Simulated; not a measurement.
# Band gap of Si3N4 (Fd-3m) from density functionals to GW, part 2 of 3

Aim: the gap of Si3N4 (Fd-3m) at several levels of theory on one structure, with the time that each takes.

Density functionals, hybrids and G0W0, plane waves, PAW. Known limits of the many-body steps: finite bands, screening cutoff and k mesh; no spin-orbit coupling in G0W0.

So far. Step 5 (r2SCAN on the 6×6×6 mesh): Over mesh and listed points the gap is 3.927 eV, from k = (0.000, 0.167, -0.167) to k = Γ. The least direct gap found is 3.961 eV, at k = Γ. The pressure in this cell is -7 GPa; the cell is kept. r2SCAN against PBE: 3.927 − 3.341 = +0.586 eV. The runs also differ in plane-wave cutoff (420 eV and 500 eV), so how much of this comes from the functional alone is not known.

In doubt: masses and optical values from hybrid runs of this build are listed as unsure (step 10), which bears on the screening that GW takes from such a start.

### Step 7. PBE0 on the 4×4×4 mesh

PBE0 mixes in a quarter of exact exchange at all distances.

This step: DFT, PBE0, plane waves, PAW; PAW set soft_1.

input.yaml

```yaml
crystal:
  lattice:
    - [0.0, 3.893718, 3.893718]
    - [3.893718, 0.0, 3.893718]
    - [3.893718, 3.893718, 0.0]
  atoms:
    - { symbol: Si, position: [0.125, 0.125, 0.625] }
    - { symbol: Si, position: [0.125, 0.625, 0.125] }
    - { symbol: Si, position: [0.625, 0.125, 0.125] }
    - { symbol: Si, position: [0.125, 0.125, 0.125] }
    - { symbol: Si, position: [0.75, 0.75, 0.75] }
    - { symbol: Si, position: [0.5, 0.5, 0.5] }
    - { symbol: "N", position: [0.367563, 0.367563, 0.367563] }
    - { symbol: "N", position: [0.352689, 0.882437, 0.882437] }
    - { symbol: "N", position: [0.882437, 0.882437, 0.352689] }
    - { symbol: "N", position: [0.882437, 0.352689, 0.882437] }
    - { symbol: "N", position: [0.367563, 0.367563, 0.897311] }
    - { symbol: "N", position: [0.367563, 0.897311, 0.367563] }
    - { symbol: "N", position: [0.882437, 0.882437, 0.882437] }
    - { symbol: "N", position: [0.897311, 0.367563, 0.367563] }
kpoints:
  mp_grid: { grid: [4, 4, 4] }
  band_path:
    path:
      - [0.0, 0.0, 0.0]
      - [0.5, 0.0, 0.5]
      - [0.625, 0.25, 0.625]
      - [0.375, 0.375, 0.75]
      - [0.5, 0.5, 0.5]
      - [0.5, 0.25, 0.75]
      - [0.0, 0.1666666667, -0.1666666667]
    npoints: 1
hamiltonian:
  xc: pbe0
  pseudopotentials: { kind: paw, paw: { folder: soft_1 } }
scf:
  occupations: { method: fixed }
  n_extra_bands: 8
output:
  eigenvalues: true
  write_density: true
  write_potential: true
  elf: true
  volumetric_format: npy
```

On the command line:

```console
dft run input.yaml --threads 3 --pin off --max-ram 92160MiB --backend cuda --events-out ev --progress --plain --runs-dir out --devices 1 --max-vram 13GiB
```

Numbers of over 12 decimals in the logs are rounded to 6 here.

The log of the run:

```text
[...]
GPUs: using 1 of 1 available (devices: 1).
[...]
GPU FFT provider: cuFFT
GPU libraries: cuBLAS 13.8.2, cuFFT 12.4.0, cuSOLVER 12.3.4
Crystal: 14 atoms, lattice volume = 118.066 Å³
Basis set: ecut = 420 eV, 2277 PW (Γ)
Bands: 40, of which v1, the nominal top of the filled ones, is band 32 counted from 1 (31 counted from 0)
Symmetry: 48 space group operations
[...]
k-points: 8 of 64
[...]
Fermi energy:    9.670498 eV
[...]
--- Band table (eV; the first three rows and the last of 8) ---
  k-point 0: bands = [... 28 lower, 9.5142, 9.6528, 9.6528, 9.6528, 15.0940, 15.0940, 15.0940, 16.7898, ... 4 higher]
  k-point 1: bands = [... 28 lower, 9.1596, 9.2035, 9.5477, 9.5477, 15.8888, 16.1465, 16.1465, 17.9455, ... 4 higher]
  k-point 2: bands = [... 28 lower, 9.1817, 9.1817, 9.3370, 9.3370, 16.7854, 17.6416, 17.6416, 18.2197, ... 4 higher]
  k-point 7: bands = [... 28 lower, 8.5587, 8.5587, 8.9107, 8.9107, 18.5832, 18.5832, 19.1731, 19.1731, ... 4 higher]
[key lines of the parts left out:]
Free energy (F): -6904.674446 eV
```

Run time: 21 s. Hardware: 1 × NVIDIA H100 80GB HBM3 (shared by 6 runs) with 3 threads of AMD EPYC 7R13 (Zen 3), shared host; peak memory 1.3 GiB.

Numbers from this step:

```yaml
gap: 5.394 eV
valence_top_at: k = (0.000, 0.167, -0.167)
conduction_bottom_at: Γ
least_direct_gap: 5.441 eV
exact_exchange_fraction: 0.25
```

Over mesh and listed points the gap is 5.394 eV, from k = (0.000, 0.167, -0.167) to k = Γ. The least direct gap found is 5.441 eV, at k = Γ. On the 4×4×4 mesh alone the same run gives 5.424 eV, so that mesh misses an edge of PBE0: 5.424 − 5.394 = +0.030 eV. PBE0 against HSE06: 5.394 − 4.648 = +0.746 eV, with the same mesh, files and cutoff, and both edges at the same k points.

### Step 8. DDH-PBE0 on the 4×4×4 mesh

The input asks for a share of exact exchange of one over the crystal's ε∞, which the program works out first.

This step: DFT, dielectric-dependent PBE0 (fraction 1/eps_inf of PBE), plane waves, PAW; PAW set soft_1.

input.yaml: that of step 7 with these lines changed.

```diff
@@ -20,2 +20,3 @@
     - { symbol: "N", position: [0.897311, 0.367563, 0.367563] }
+  host: atoms
 kpoints:
@@ -33,3 +34,6 @@
 hamiltonian:
-  xc: pbe0
+  xc:
+    exchange: pbe
+    correlation: pbe
+    exx: { coeff: inverse_dielectric }
   pseudopotentials: { kind: paw, paw: { folder: soft_1 } }
@@ -40,5 +44 @@
   eigenvalues: true
-  write_density: true
-  write_potential: true
-  elf: true
-  volumetric_format: npy
```

The log of the run:

```text
[...]
the fraction of exact exchange is that of a crystal of Si6N8
GPUs: using 1 of 1 available (devices: 1).
[...]
a weight of exact exchange comes from the crystal, and the text's number only plans the run
Solving k-mesh 4×4×4 for the fraction of exact exchange
[...]
Fermi energy:    9.990017 eV
[...]
--- Band table (eV; the first three rows and the last of 8) ---
  k-point 0: bands = [... 28 lower, 9.8408, 9.9728, 9.9728, 9.9728, 14.8985, 14.8985, 14.8985, 16.5572, ... 4 higher]
  k-point 1: bands = [... 28 lower, 9.4910, 9.5360, 9.8696, 9.8696, 15.6812, 15.9388, 15.9388, 17.6964, ... 4 higher]
  k-point 2: bands = [... 28 lower, 9.5110, 9.5110, 9.6632, 9.6632, 16.5638, 17.4173, 17.4173, 17.9682, ... 4 higher]
  k-point 7: bands = [... 28 lower, 8.8999, 8.8999, 9.2442, 9.2442, 18.3446, 18.3446, 18.9154, 18.9154, ... 4 higher]
[key lines of the parts left out:]
Free energy (F): -6903.422359 eV
```

The job ended after 36 s (1 × NVIDIA H100 80GB HBM3 (shared by 6 runs) with 3 threads; peak memory 1.4 GiB; 80 s of CPU time).

Numbers from this step:

```yaml
gap: 4.879 eV
valence_top_at: k = (0.000, 0.167, -0.167)
conduction_bottom_at: Γ
least_direct_gap: 4.926 eV
exact_exchange_fraction: 0.1884
```

Over mesh and listed points the gap is 4.879 eV, from k = (0.000, 0.167, -0.167) to k = Γ. The least direct gap found is 4.926 eV, at k = Γ. On the 4×4×4 mesh alone the same run gives 4.908 eV, so that mesh misses an edge of DDH-PBE0: 4.908 − 4.879 = +0.029 eV. DDH-PBE0 against PBE0: 4.879 − 5.394 = −0.515 eV, with the same mesh, files and cutoff, and both edges at the same k points.

### Step 9. G0W0@PBE, 4×4×4 mesh, 647 empty bands, screening to 180 eV, PAW set soft_1 files

G0W0 replaces the xc potential by a self-energy built once from the orbitals of the start. Levels are corrected in the window of bands that the input names, at points of the mesh.

This step: G0W0 on PBE, plane waves, PAW; PAW set soft_1.

input.yaml: that of step 8 with these lines changed.

```diff
@@ -20,20 +20,6 @@
     - { symbol: "N", position: [0.897311, 0.367563, 0.367563] }
-  host: atoms
 kpoints:
   mp_grid: { grid: [4, 4, 4] }
-  band_path:
-    path:
-      - [0.0, 0.0, 0.0]
-      - [0.5, 0.0, 0.5]
-      - [0.625, 0.25, 0.625]
-      - [0.375, 0.375, 0.75]
-      - [0.5, 0.5, 0.5]
-      - [0.5, 0.25, 0.75]
-      - [0.0, 0.1666666667, -0.1666666667]
-    npoints: 1
 hamiltonian:
-  xc:
-    exchange: pbe
-    correlation: pbe
-    exx: { coeff: inverse_dielectric }
+  xc: pbe
   pseudopotentials: { kind: paw, paw: { folder: soft_1 } }
@@ -41,4 +27,7 @@
   occupations: { method: fixed }
-  n_extra_bands: 8
-output:
-  eigenvalues: true
+gw:
+  n_empty_bands: 647
+  ecut_chi: 180.0
+  qp_bands: [v4, c4]
+  qp_kpoints: band_edges
+  screening: { model: contour_deformation }
```

The log of the run:

```text
GPUs: using 1 of 1 available (devices: 1).
[...]
GPU FFT provider: cuFFT
GPU libraries: cuBLAS 13.8.2, cuFFT 12.4.0, cuSOLVER 12.3.4
Crystal: 14 atoms, lattice volume = 118.066 Å³
Basis set: ecut = 420 eV, 2277 PW (Γ)
Bands: 46, of which v1, the nominal top of the filled ones, is band 32 counted from 1 (31 counted from 0)
Symmetry: 48 space group operations
[...]
k-points: 8 of 64
[...]
0    36     15.8536    -9.3955    -4.7092   -14.8812  0.8294    16.6334    16.6301  root
[...]
7    33     17.6152    -8.1010    -4.9047   -13.6646  0.8187    18.2772    18.2740  root
     7    34     17.6152    -8.1010    -4.9047   -13.6646  0.8187    18.2772    18.2740  root
     7    35     18.1258    -8.3659    -5.1083   -14.2302  0.8149    18.8861    18.8817  root
     7    36     18.1258    -8.3659    -5.1083   -14.2302  0.8149    18.8861    18.8817  root
[key lines of the parts left out:]
SCF converged after 8 iterations
Free energy (F): -6899.805714 eV
Fermi energy:    10.947073 eV
```

Elapsed: 31 s, on 1 × NVIDIA H100 80GB HBM3 (shared by 6 runs) with 3 threads; peak memory 1.9 GiB.

This step gave:

| Quantity | Value |
| --- | --- |
| bands summed | 679 |
| RPA ε∞ on this mesh (eigenvalues) | 5.070, 5.070, 5.070 |
| plane waves in the screening matrix | 645 |
| G0W0 gap over the corrected points | 4.752 eV |
| k of the valence top | 0, 0.25, -0.25 |
| k of the conduction bottom | 0, 0, 0 |
| starting gap on the mesh | 3.368 eV |
| Z at the valence top | 0.7987 |
| Z at the conduction bottom | 0.8355 |
| least direct G0W0 gap over the corrected points | 4.777 eV |

Over all 8 irreducible mesh points the G0W0 gap is 4.752 eV, from k = (0.000, 0.250, -0.250) to k = Γ. The PBE gap of this run on the mesh is 3.368 eV. The two states that bound the G0W0 gap lie that far apart at the start, so the correction of the gap is 4.752 − 3.368 = +1.384 eV.

### Step 10. G0W0@HSE06, 4×4×4 mesh, 647 empty bands, screening to 180 eV, PAW set soft_1 files

This step: G0W0 on HSE06, plane waves, PAW; PAW set soft_1.

input.yaml: that of step 9 with these lines changed.

```diff
@@ -23,3 +23,3 @@
 hamiltonian:
-  xc: pbe
+  xc: hse06
   pseudopotentials: { kind: paw, paw: { folder: soft_1 } }
```

The log of the run:

```text
GPUs: using 1 of 1 available (devices: 1).
[...]
GPU FFT provider: cuFFT
GPU libraries: cuBLAS 13.8.2, cuFFT 12.4.0, cuSOLVER 12.3.4
Crystal: 14 atoms, lattice volume = 118.066 Å³
Basis set: ecut = 420 eV, 2277 PW (Γ)
Bands: 46, of which v1, the nominal top of the filled ones, is band 32 counted from 1 (31 counted from 0)
Symmetry: 48 space group operations
[...]
k-points: 8 of 64
[...]
0    35     14.7361    -8.3084    -4.1453   -12.7770  0.8549    15.0598    15.0593  root
     0    36     16.4218    -8.9979    -4.5001   -13.9569  0.8502    16.8817    16.8808  root
[...]
7    33     18.2042    -7.7560    -4.6677   -12.7562  0.8408    18.5373    18.5367  root
     7    34     18.2042    -7.7560    -4.6677   -12.7562  0.8408    18.5373    18.5367  root
     7    35     18.7918    -8.0165    -4.8264   -13.2151  0.8380    19.1647    19.1639  root
     7    36     18.7918    -8.0165    -4.8264   -13.2151  0.8380    19.1647    19.1639  root
[key lines of the parts left out:]
Free energy (F): -6903.082877 eV
Fermi energy:    10.058757 eV
```

Wall time 64 s (1 × NVIDIA H100 80GB HBM3 (shared by 6 runs) with 3 threads); peak memory 2.3 GiB; 88 s of CPU time.

Numbers from this step:

```
bands summed                                    : 679
RPA ε∞ on this mesh (eigenvalues)               : 4.280, 4.280, 4.280
plane waves in the screening matrix             : 645
G0W0 gap over the corrected points              : 5.297 eV
k of the valence top                            : 0, 0.25, -0.25
k of the conduction bottom                      : 0, 0, 0
starting gap on the mesh                        : 4.677 eV
Z at the valence top                            : 0.8219
Z at the conduction bottom                      : 0.8549
least direct G0W0 gap over the corrected points : 5.320 eV
```

Over all 8 irreducible mesh points the G0W0 gap is 5.297 eV, from k = (0.000, 0.250, -0.250) to k = Γ. The HSE06 gap of this run on the mesh is 4.677 eV. The two states that bound the G0W0 gap lie that far apart at the start, so the correction of the gap is 5.297 − 4.677 = +0.620 eV. G0W0@HSE06 against G0W0@PBE with 679 bands: 5.297 − 4.752 = +0.545 eV, with the same mesh, files and cutoffs, and both edges at the same k points.

### Step 11. G0W0@PBEsol, 4×4×4 mesh, 647 empty bands, screening to 180 eV, PAW set soft_1 files

This step: G0W0 on PBEsol, plane waves, PAW; PAW set soft_1.

input.yaml: that of step 10 with these lines changed.

```diff
@@ -23,4 +23,4 @@
 hamiltonian:
-  xc: hse06
-  pseudopotentials: { kind: paw, paw: { folder: soft_1 } }
+  xc: pbesol
+  pseudopotentials: { kind: paw, paw: { folder: soft_1 }, xc_functional: pbe }
 scf:
```

The log of the run:

```text
GPUs: using 1 of 1 available (devices: 1).
[...]
GPU FFT provider: cuFFT
GPU libraries: cuBLAS 13.8.2, cuFFT 12.4.0, cuSOLVER 12.3.4
Crystal: 14 atoms, lattice volume = 118.066 Å³
Basis set: ecut = 420 eV, 2277 PW (Γ)
Bands: 46, of which v1, the nominal top of the filled ones, is band 32 counted from 1 (31 counted from 0)
Symmetry: 48 space group operations
[...]
k-points: 8 of 64
[...]
0    36     15.6854    -9.2574    -4.7383   -14.8527  0.8293    16.5465    16.5424  root
[...]
7    33     17.4147    -8.1457    -4.9352   -13.8549  0.8176    18.1932    18.1887  root
     7    34     17.4147    -8.1457    -4.9352   -13.8549  0.8176    18.1932    18.1887  root
     7    35     17.9341    -8.3561    -5.1416   -14.3491  0.8138    18.7914    18.7857  root
     7    36     17.9341    -8.3561    -5.1416   -14.3491  0.8138    18.7914    18.7857  root
[key lines of the parts left out:]
SCF converged after 7 iterations
Free energy (F): -6772.687151 eV
Fermi energy:    10.870006 eV
```

Wall time 18 s (1 × NVIDIA H100 80GB HBM3 (shared by 6 runs) with 3 threads); peak memory 1.9 GiB; 29 s of CPU time.

Numbers from this step:

```yaml
bands_summed: 679
rpa_eps_infinity_on_this_mesh_eigenvalues: 5.175, 5.175, 5.175
plane_waves_in_the_screening_matrix: 645
g0w0_gap_over_the_corrected_points: 4.779 eV
k_of_the_valence_top: 0, 0.25, -0.25
k_of_the_conduction_bottom: 0, 0, 0
starting_gap_on_the_mesh: 3.245 eV
z_at_the_valence_top: 0.7979
z_at_the_conduction_bottom: 0.8346
least_direct_g0w0_gap_over_the_corrected_points: 4.804 eV
```

Over all 8 irreducible mesh points the G0W0 gap is 4.779 eV, from k = (0.000, 0.250, -0.250) to k = Γ. The PBEsol gap of this run on the mesh is 3.245 eV. The two states that bound the G0W0 gap lie that far apart at the start, so the correction of the gap is 4.779 − 3.245 = +1.534 eV. G0W0@PBEsol against G0W0@HSE06 with 679 bands: 4.779 − 5.297 = −0.518 eV, with the same mesh, files and cutoffs, and both edges at the same k points.

[end of part 2 of 3]

[Paths, hosts, dates, memory and timing lines, banners, echoed tables and standing remarks are left out of the program output.]

[Logs are printed without paths, hosts, clocks, repeated set-up lines and the standing remarks that a program may print on its own settings, such as how far it seeks lower states.]

[Runs of the session that timed out or met a known fault of the program may be left out.]

[Cells called generated may have been cut or substituted from an entry of the Crystallography Open Database or the Materials Project.]

[Hosts, paths, dates, database ids (printed as entryN), source tags and the programs' standing remarks are cut or masked in the printed files.]

[Where an RPA ε∞ is given, it is that of the G0W0 mesh and is not shown converged in it. Names of k-points follow the symmetry that the program found, which can be lower than the space group named. Band edges on a path are those of the sampled points; other points can move an edge, and change direct to indirect where valleys lie close.]

[Hybrid gaps are those of their k-mesh and are not shown converged in it.]
